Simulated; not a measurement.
# ThGa2 (I4_1/amd) as a conductor: channels at the Fermi level

Aim: how many channels does ThGa2 (I4_1/amd) offer at the Fermi level along one axis?

Calculated with an electronic-structure code; plane-wave DFT, PBEsol, PAW files; ballistic transport by layer matching (Landauer), zero bias.

### 1. The starting structure

Symmetry: I4_1/amd, No. 141, tetragonal system. The conventional cell has a = 4.264 Å, b = 4.264 Å, c = 14.637 Å, α = 90.00°, β = 90.00°, γ = 90.00°. Nearest to Th lie 12 Ga at 3.24 to 3.25 Å. Nearest to Ga lie 3 Ga at 2.44 to 2.46 Å and 6 Th at 3.24 to 3.25 Å. Farther neighbours are not listed.

Coordinates:

```cif
data_structure
_symmetry_space_group_name_H-M 'P 1'
_symmetry_Int_Tables_number 1
_cell_length_a 7.9152
_cell_length_b 7.9152
_cell_length_c 7.9152
_cell_angle_alpha 148.748
_cell_angle_beta 148.748
_cell_angle_gamma 44.782
_cell_volume 133.06
loop_
_atom_site_label
_atom_site_type_symbol
_atom_site_fract_x
_atom_site_fract_y
_atom_site_fract_z
_atom_site_occupancy
Th1 Th 0.50000 0.50000 0.00000 1
Th2 Th 0.25000 0.75000 0.50000 1
Ga3 Ga 0.83323 0.33323 0.50000 1
Ga4 Ga 0.08323 0.08323 0.00000 1
Ga5 Ga 0.66677 0.16677 0.50000 1
Ga6 Ga 0.91677 0.91677 0.00000 1
```

### 2. The bulk crystal

A single point of the primitive cell comes first: the pressure and the density of states show where the cell and the Fermi level stand.

The input, input.yaml:

```yaml
crystal:
  lattice:
    - [-2.1319882024, 2.1319882024, 7.3183956076]
    - [2.1319882024, -2.1319882024, 7.3183956076]
    - [2.1319882024, 2.1319882024, -7.3183956076]
  atoms:
    - { symbol: Th, position: [0.5, 0.5, 0.0] }
    - { symbol: Th, position: [0.25, 0.75, 0.5] }
    - { symbol: Ga, position: [0.83322766, 0.33322766, 0.5] }
    - { symbol: Ga, position: [0.08322766, 0.08322766, 0.0] }
    - { symbol: Ga, position: [0.66677234, 0.16677234, 0.5] }
    - { symbol: Ga, position: [0.91677234, 0.91677234, 0.0] }
hamiltonian:
  xc: pbesol
scf:
  occupations: { method: fermi_dirac, width: 0.05 }
kpoints:
  mp_grid: { grid: [14, 14, 14] }
output:
  dos: { projected: false, e_range: [-8, 6], de: 0.05 }
  forces: true
  stress: true
```

Run with:

```bash
> dft run input.yaml --threads 8 --pin off --max-ram 15360MiB --backend cpu --events-out ev --progress --plain --runs-dir out
```

Numbers of over 12 decimals in the logs are rounded to 6 here.

The program printed:

```text
basis.fft_grid_basis auto: the FFT boxes are laid along the combinations [[1, 0, 1], [0, 1, 1], [0, 0, 1]] of the cell's own vectors, 4.264, 4.264 and 7.915 Å long. The dense box has 30×30×54 points. Along the cell's own vectors, as sized, it would have 54×54×54, 3.24 times as many. Of the 16 symmetry operations that the crystal satisfies within crystal.symmetry.tolerance (time reversal apart; of a slab, those that k [...]
Engine: dft, aarch64-unknown-linux-gnu
Pseudopotentials: kind: paw
Pseudopotential: Th, paw, valence charge 12, recommended cutoff 420 eV (normal), Th.paw
Pseudopotential: Ga, paw, valence charge 13, recommended cutoff 420 eV (normal), Ga.paw
Functional definition: PBEsol
  exchange = pbesol_x
  correlation = pbesol_c
Crystal: 6 atoms, lattice volume = 133.059 Å³
Basis set: ecut = 420 eV, 2585 PW (Γ), FFT grids on a1+a3, a2+a3, a3, exchange–correlation on 60×60×108 points (8 copies of the dense FFT grid, shifted against one another)
Bands: 46, of which v1, the nominal top of the filled ones, is band 38 counted from 1 (37 counted from 0)
Symmetry: 16 space group operations
Space group: I41/amd (ITA 141), of the structure as read, at distance tolerance 5.1e-5 Å
k-points: 244 of 2744
Non-local potential: Th, projectors of the file, l = 0: 3, l = 1: 2, l = 2: 2, l = 3: 3
Non-local potential: Ga, projectors of the file, l = 0: 2, l = 1: 2, l = 2: 3, l = 3: 1
PAW form: soft (Blöchl's): semilocal exchange-correlation on the pseudo side does not see the compensation charge
PAW frozen core: Th, regenerated for the run's functional, and the local potential with it (the file was generated under x = pbe(κ = 0.804, μ = 0.219515), c = pbe(β = 0.066725))
PAW frozen core: Ga, regenerated for the run's functional, and the local potential with it (the file was generated under x = pbe(κ = 0.804, μ = 0.219515), c = pbe(β = 0.066725))
PAW one-centre angular grid: Th, 590 points (default); XC on 64 Gauss nodes
PAW one-centre angular grid: Ga, 590 points (default); XC on 64 Gauss nodes
Initial density: superposition of atomic densities (neutral atoms: chi_scale 0, normalization atom), corrected by the library's trained network
Initial wavefunctions: pseudopotential atomic-orbital guess
Functional: x = pbesol(κ = 0.804, μ = 0.123457), c = pbesol(β = 0.046)
SCF iter   1: F=—  HF=-41089.038006 eV  |F-HF|=—  |Δ(HF+E_count)|=         —  Δρ=3.27e-3  dr2=8.64e-3  ethr=1.77e-3  ⟨swp⟩=5.2  Hψ=46737  notcnv=0
preconditioner: auto → Kerker (q_TF=auto, 2.485 Å⁻¹)  [metal: Δε(μ)=0.042 eV  Ē_g=13.386 eV  σ=0.050 eV  W_gap=0.21  n_scr=32 (ndim 8)  ℏωp=27.3 eV  f_vac=0.000  D(μ)=1.06/eV (n_scr^D=2)]
SCF iter   2: F=—  HF=-41089.036340 eV  |F-HF|=—  |Δ(HF+E_count)|=   1.67e-3  Δρ=1.50e-3  dr2=2.22e-3  ethr=1.14e-5  ⟨swp⟩=2.3  Hψ=24104  notcnv=0  defer=9
SCF iter   3: F=—  HF=-41089.036083 eV  |F-HF|=—  |Δ(HF+E_count)|=   2.57e-4  Δρ=9.23e-4  dr2=8.90e-4  ethr=2.92e-6  ⟨swp⟩=2.2  Hψ=18905  notcnv=0  defer=9
SCF iter   4: F=—  HF=-41089.035944 eV  |F-HF|=—  |Δ(HF+E_count)|=   1.39e-4  Δρ=1.51e-4  dr2=4.79e-5  ethr=1.17e-6  ⟨swp⟩=2.0  Hψ=19990  notcnv=0  defer=9
SCF iter   5: F=—  HF=-41089.035941 eV  |F-HF|=—  |Δ(HF+E_count)|=   2.86e-6  Δρ=2.32e-5  dr2=1.02e-6  ethr=6.30e-8  ⟨swp⟩=2.0  Hψ=13620  notcnv=0  defer=9
SCF iter   6: F=—  HF=-41089.035941 eV  |F-HF|=—  |Δ(HF+E_count)|=   7.03e-8  Δρ=8.19e-6  dr2=1.04e-7  ethr=1.34e-9  ⟨swp⟩=2.0  Hψ=20577  notcnv=0  defer=9
SCF iter   7: F=-41089.035941 eV  HF=-41089.035941 eV  |F-HF|=2.02e-9  |Δ(HF+E_count)|=   1.02e-8  Δρ=1.69e-6  dr2=4.58e-9  ethr=1.32e-10  ⟨swp⟩=8.3  Hψ=44236  notcnv=0
SCF 1 converged in 7 iterations: F = -41089.035941 eV  dr2 = 4.58e-9
  greatest PAW one-centre occupation: 0.994 electrons in one spin orbital (limit 2), on the Ga atom at site 4 (counted from 0), in its partial waves of l = 2
SCF converged after 7 iterations
Free energy (F): -41089.035941 eV
Harris-Foulkes:  -41089.035941 eV  (|F-HF|=2.02e-9)
Internal energy: -41089.026367 eV  (E = F + TS)
E sigma→0 (E₀):  -41089.031154 eV
Entropy (-TS):   -0.009574 eV (-1.596 meV/atom)
Fermi energy:    13.046695 eV
--- Per-component energies (eV) ---
  E_band       = -41.492996
  E_kinetic    = 913.415842
  E_local      = -8470.250240  (includes V_loc(G=0)·N_el)
  E_nonlocal   = 2009.671042
  E_hartree    = 3910.607689
  E_xc         = -1050.888822
  E_vxc        = -594.159227  (∫ρ·V_xc dr)
  E_paw        = -31533.799082  (= ΣΔE_a)
  E_vpaw       = -1721.385933  (= ΣTr[D̂ρ^β])
  E_aug_tail   = -0.000416  (compensation charges beyond the density's cutoff)
  E_ewald      = -6871.508948
  E_core_change = 3.726569  (= ΣΔE_core)
  E_smearing   = -0.009574  (= −TS)
  E_closure    = -0.000000  (closes the sum)
  Σ components = -41089.035941   (vs F -41089.035941, Δ=0.00e0)
--- Forces (eV/Å), atoms counted from 1 ---
  atom   1  Th    -0.00000000     0.00000000     0.00000000
  atom   2  Th     0.00000000    -0.00000000    -0.00000000
  atom   3  Ga     0.00000000    -0.00000000     0.04018953
  atom   4  Ga    -0.00000000    -0.00000000     0.04018953
  atom   5  Ga     0.00000000     0.00000000    -0.04018953
  atom   6  Ga    -0.00000000     0.00000000    -0.04018953
  max |Σ_I F_I| component: 1.04e-17 eV/Å
--- Stress (GPa, compression-positive) ---
       -2.970327       0.000000       0.000000
        0.000000      -2.970327      -0.000000
        0.000000      -0.000000      -2.157587
  P = ⅓ Tr σ = -2.6994 GPa (-26.994 kbar)
--- Band table (eV; the first three rows and the last of 244) ---
  k-point 0: bands = [... 34 lower, 11.5876, 11.9750, 11.9750, 12.2941, 13.1537, 13.5016, 13.7465, 14.2104, ... 4 higher]
  k-point 1: bands = [... 34 lower, 11.7899, 12.0145, 12.0709, 12.4384, 13.3910, 13.4671, 13.7939, 14.0899, ... 4 higher]
  k-point 2: bands = [... 34 lower, 11.8181, 12.0988, 12.7562, 12.8559, 13.0007, 13.4514, 13.4620, 14.1111, ... 4 higher]
  k-point 243: bands = [... 34 lower, 11.5050, 11.5050, 11.9698, 11.9698, 13.9523, 13.9523, 14.0490, 14.0490, ... 4 higher]
```

Run time: 28 s. Hardware: 8 threads of Arm Neoverse N1, shared host; peak memory 1.4 GiB.

Numbers from this step:

```yaml
free_energy: -41089.0359 eV
energy_at_zero_smearing: -41089.0312 eV
fermi_energy: 13.05 eV
pressure: -2.699 GPa
```

The density of states has structure finer than the step of the table below, so its rows give means over 0.2 eV, whole bins alone (the curve runs from -8 to 1.15 eV). Peaks (eV: height): -7.10: 2.61, -4.45: 2.89, -2.35: 5.17, -1.05: 13.4, 1.00: 9.38.

Cut short of the highest computed levels, where the bands run out. Density of states against energy, zero at the Fermi level; means over each step:

| energy (eV) | density of states (states/eV a cell) |
| --- | --- |
| -7.8 | 1.27 |
| -7.6 | 1.80 |
| -7.4 | 1.93 |
| -7.2 | 2.19 |
| -7.0 | 1.27 |
| -6.8 | 0.104 |
| -6.6 | 1.21 |
| -6.4 | 1.85 |
| -6.2 | 1.87 |
| -6.0 | 1.46 |
| -5.8 | 1.08 |
| -5.6 | 0.718 |
| -5.4 | 0.678 |
| -5.2 | 0.745 |
| -5.0 | 0.762 |
| -4.8 | 0.848 |
| -4.6 | 1.30 |
| -4.4 | 2.48 |
| -4.2 | 1.51 |
| -4.0 | 1.11 |
| -3.8 | 0.784 |
| -3.6 | 0.646 |
| -3.4 | 0.883 |
| -3.2 | 2.06 |
| -3.0 | 3.12 |
| -2.8 | 3.16 |
| -2.6 | 3.48 |
| -2.4 | 4.08 |
| -2.2 | 4.19 |
| -2.0 | 3.29 |
| -1.8 | 3.14 |
| -1.6 | 2.88 |
| -1.4 | 3.77 |
| -1.2 | 6.65 |
| -1.0 | 10.3 |
| -0.8 | 4.04 |
| -0.6 | 2.07 |
| -0.4 | 2.15 |
| -0.2 | 1.41 |
| 0.0 | 0.381 |
| 0.2 | 2.69 |
| 0.4 | 3.90 |
| 0.6 | 5.87 |
| 0.8 | 6.55 |
| 1.0 | 8.61 |

The pressure of -2.7 GPa shows that this functional would shrink the cell, by an amount that the stiffness sets; the lattice is kept as given.

### 3. Current along the normal of (001)

The cell is set up so that its first two vectors span the (001) plane. A perfect crystal passes every channel, so the count of right-moving states at the Fermi level is the result. The mesh across the current, 18×18, is finer than the density's, because channels open and close sharply across the zone. Energies from -0.27 to 0.27 eV in steps of 0.036 eV cover the slope of the Fermi function at 300 K, so the program can form a conductance.

System of this step: ThGa2. Symmetry: I4_1/amd, No. 141, tetragonal system. The conventional cell has a = 4.264 Å, b = 4.264 Å, c = 14.637 Å, α = 90.00°, β = 90.00°, γ = 90.00°. Th has 12 Ga at 3.24 to 3.25 Å nearest. Ga has 3 Ga at 2.44 to 2.46 Å and 6 Th at 3.24 to 3.25 Å nearest. built on the (0 0 1) plane. Farther neighbours are not listed.

The input, input.yaml:

```yaml
crystal:
  lattice:
    - [4.2639764048, 0.0, 0.0]
    - [0.0, 4.2639764048, 0.0]
    - [0.0, 0.0, 14.6367912152]
  atoms:
    - { symbol: Th, position: [0.5, 0.5, 0.0] }
    - { symbol: Ga, position: [0.0, 0.0, 0.08322766] }
    - { symbol: Ga, position: [0.0, 0.5, 0.16677234] }
    - { symbol: Th, position: [0.5, 0.0, 0.25] }
    - { symbol: Ga, position: [0.0, 0.5, 0.33322766] }
    - { symbol: Ga, position: [0.5, 0.5, 0.41677234] }
    - { symbol: Th, position: [0.0, 0.0, 0.5] }
    - { symbol: Ga, position: [0.5, 0.5, 0.58322766] }
    - { symbol: Ga, position: [0.5, 0.0, 0.66677234] }
    - { symbol: Th, position: [0.0, 0.5, 0.75] }
    - { symbol: Ga, position: [0.5, 0.0, 0.83322766] }
    - { symbol: Ga, position: [0.0, 0.0, 0.91677234] }
hamiltonian:
  xc: pbesol
scf:
  occupations: { method: fermi_dirac, width: 0.05 }
kpoints:
  mp_grid: { grid: [9, 9, 3] }
output:
  transmission:
    leads: [[0, 0]]
    kmesh: [18, 18]
    e_range: [-0.27, 0.27]
    de: 0.036
```

The program printed:

```text
[...]
Crystal: 12 atoms, lattice volume = 266.119 Å³
Basis set: ecut = 420 eV, 5217 PW (Γ)
Bands: 92, of which v1, the nominal top of the filled ones, is band 76 counted from 1 (75 counted from 0)
Symmetry: 32 space group operations
[...]
k-points: 30 of 243
[...]
SCF iter   1: F=—  HF=-82178.068047 eV  |F-HF|=—  |Δ(HF+E_count)|=         —  Δρ=3.24e-3  dr2=1.67e-2  ethr=1.77e-3  ⟨swp⟩=5.4  Hψ=11541  notcnv=0
[...]
SCF iter   7: F=-82178.064221 eV  HF=-82178.064221 eV  |F-HF|=3.77e-9  |Δ(HF+E_count)|=   2.36e-8  Δρ=1.58e-6  dr2=7.93e-9  ethr=6.58e-11  ⟨swp⟩=9.5  Hψ=8206  notcnv=0
SCF 1 converged in 7 iterations: F = -82178.064221 eV  dr2 = 7.93e-9
[...]
transmission: 150 of 1375 steps passed
transmission: 275 of 1375 steps passed
[...]
transmission: 1375 of 1375 steps passed
SCF converged after 7 iterations
Free energy (F): -82178.064221 eV
[...]
Internal energy: -82178.037733 eV  (E = F + TS)
E sigma→0 (E₀):  -82178.050977 eV
Entropy (-TS):   -0.026487 eV (-2.207 meV/atom)
Fermi energy:    13.043923 eV
[...]
--- Band table (eV; the first three rows and the last of 30) ---
  k-point 0: bands = [... 72 lower, 11.9702, 11.9754, 11.9754, 12.2937, 13.1542, 13.5024, 13.7473, 13.9533, ... 12 higher]
  k-point 1: bands = [... 72 lower, 11.9662, 11.9688, 11.9688, 12.0244, 13.3835, 13.4889, 13.7206, 13.9396, ... 12 higher]
  k-point 2: bands = [... 72 lower, 11.8667, 11.9733, 12.3986, 12.4699, 13.4150, 13.5266, 13.6023, 13.7045, ... 12 higher]
  k-point 29: bands = [... 72 lower, 12.0270, 12.0575, 12.0702, 12.1478, 14.0038, 14.0428, 14.0470, 14.1306, ... 12 higher]
--- Transmission ---
  basis      : 161 plane waves across, 25 finite elements along
  points     : 55, standing for a mesh of 18 x 18
  filling    : by the input's occupations and mesh, since the crystals that have channels conduct as metals do. If one of these is a semiconductor, that mesh has misplaced its level
  energies   : 16 from -0.270000 to 0.270000 eV about the Fermi level, 0.036000 eV apart; the leads are filled to 0.000000 eV, and channels, transmission and decay are at 0.018000 eV
  crystal 0  : Ga8Th4, at the sites [0, 0], period 14.6368 Å: whole cells are its period
    offset         : up to 0.0000 Å between an atom of the period and one for which it stands
    filled         : 19.7 meV under the level at which it is neutral
    channels       : 2.716049e-1 a spin
    conductance    : 1.2053e14 S/m² at 300 K; may be off by some 0.0 % by where its bands' edges are placed, 55.0 % from the k-mesh, 2.3 % from the distance to neutral
    slowest decay  : 0.0124 /Å at (0.4444, 0.0556)
```

Elapsed: 8.3 min, on 8 threads; peak memory 1.8 GiB; 41 min of CPU time.

This step gave:

```yaml
free_energy: -82178.0642 eV
energy_at_zero_smearing: -82178.0510 eV
fermi_energy: 13.04 eV
cell_area: 18.18 Å²
ballistic_conductance_of_the_lead: 1.21e14 S/m²
estimated_errors_of_the_lead_s_conductance: 0, 55, 2.3 % (band edges, k-mesh, distance from neutral)
lead_conductance_per_cell: 0.2828 G₀
```

Per spin. Table of open channels, zone mean, lead by energy, zero at the Fermi level:

| energy (eV) | open channels, zone mean, lead |
| --- | --- |
| -0.270 | 0.593 |
| -0.234 | 0.506 |
| -0.198 | 0.519 |
| -0.162 | 0.481 |
| -0.126 | 0.432 |
| -0.090 | 0.321 |
| -0.054 | 0.321 |
| -0.018 | 0.284 |
| 0.018 | 0.272 |
| 0.054 | 0.321 |
| 0.090 | 0.407 |
| 0.126 | 0.460 |
| 0.162 | 0.559 |
| 0.198 | 0.694 |
| 0.234 | 0.781 |
| 0.270 | 0.694 |

Open channels over k1 and k2. At -0.0180 eV from the Fermi level (the log's summary may quote the solved energy on the other side of it).

Ten even steps from '0' (0.00) to '9' (3.00):
```
000000003930000000
000000000600000000
000000000600000000
000000300900300000
000003360306330000
000033000000033000
000006000000060000
030000000000000003
696693000000039669
030000000000000003
000006000000060000
000033000000033000
000003360306330000
000000300900300000
000000000600000000
000000000600000000
000000003930000000
000000000600000000
```
Columns: k1 (b1) from -0.5 to 0.444; rows upwards: k2 (b2) from -0.5 to 0.444.

K parallel (0, 0); listed up to 1.231 Å⁻¹. Table of Im kz of the slowest decaying states by energy, zero at the Fermi level:

| energy (eV) | decay 1 (Å⁻¹) | decay 2 (Å⁻¹) | decay 3 (Å⁻¹) | decay 4 (Å⁻¹) |
| --- | --- | --- | --- | --- |
| -0.270 | 0.0973 | 0.151 | 0.387 | 0.394 |
| -0.234 | 0.0956 | 0.149 | 0.386 | 0.395 |
| -0.198 | 0.0934 | 0.146 | 0.385 | 0.396 |
| -0.162 | 0.0903 | 0.142 | 0.384 | 0.397 |
| -0.126 | 0.0865 | 0.139 | 0.382 | 0.397 |
| -0.090 | 0.0817 | 0.135 | 0.380 | 0.397 |
| -0.054 | 0.0759 | 0.131 | 0.378 | 0.397 |
| -0.018 | 0.0686 | 0.126 | 0.375 | 0.397 |
| 0.018 | 0.0595 | 0.121 | 0.372 | 0.397 |
| 0.054 | 0.0475 | 0.115 | 0.369 | 0.396 |
| 0.090 | 0.0290 | 0.109 | 0.366 | 0.396 |
| 0.126 | 0.101 | 0.362 | 0.395 | 0.395 |
| 0.162 | 0.0929 | 0.358 | 0.394 | 0.394 |
| 0.198 | 0.0833 | 0.354 | 0.393 | - |
| 0.234 | 0.0717 | 0.349 | 0.392 | - |
| 0.270 | 0.0568 | 0.344 | 0.391 | - |

The program's largest error estimate for it is 55 %, from the k-mesh.

By hand: G/A = G0 N/A = 7.748×10⁻⁵ S × 0.2828 / 18.18×10⁻²⁰ m² = 0.121×10¹⁵ S/m², with N the thermal mean of the channels per spin.

[end of part 1 of 2]

[Logs are printed without paths, hosts, clocks, repeated set-up lines and the standing remarks that a program may print on its own settings, such as how far it seeks lower states.]

[Hosts, paths, dates, database ids (printed as entryN), source tags and the programs' standing remarks are cut or masked in the printed files.]
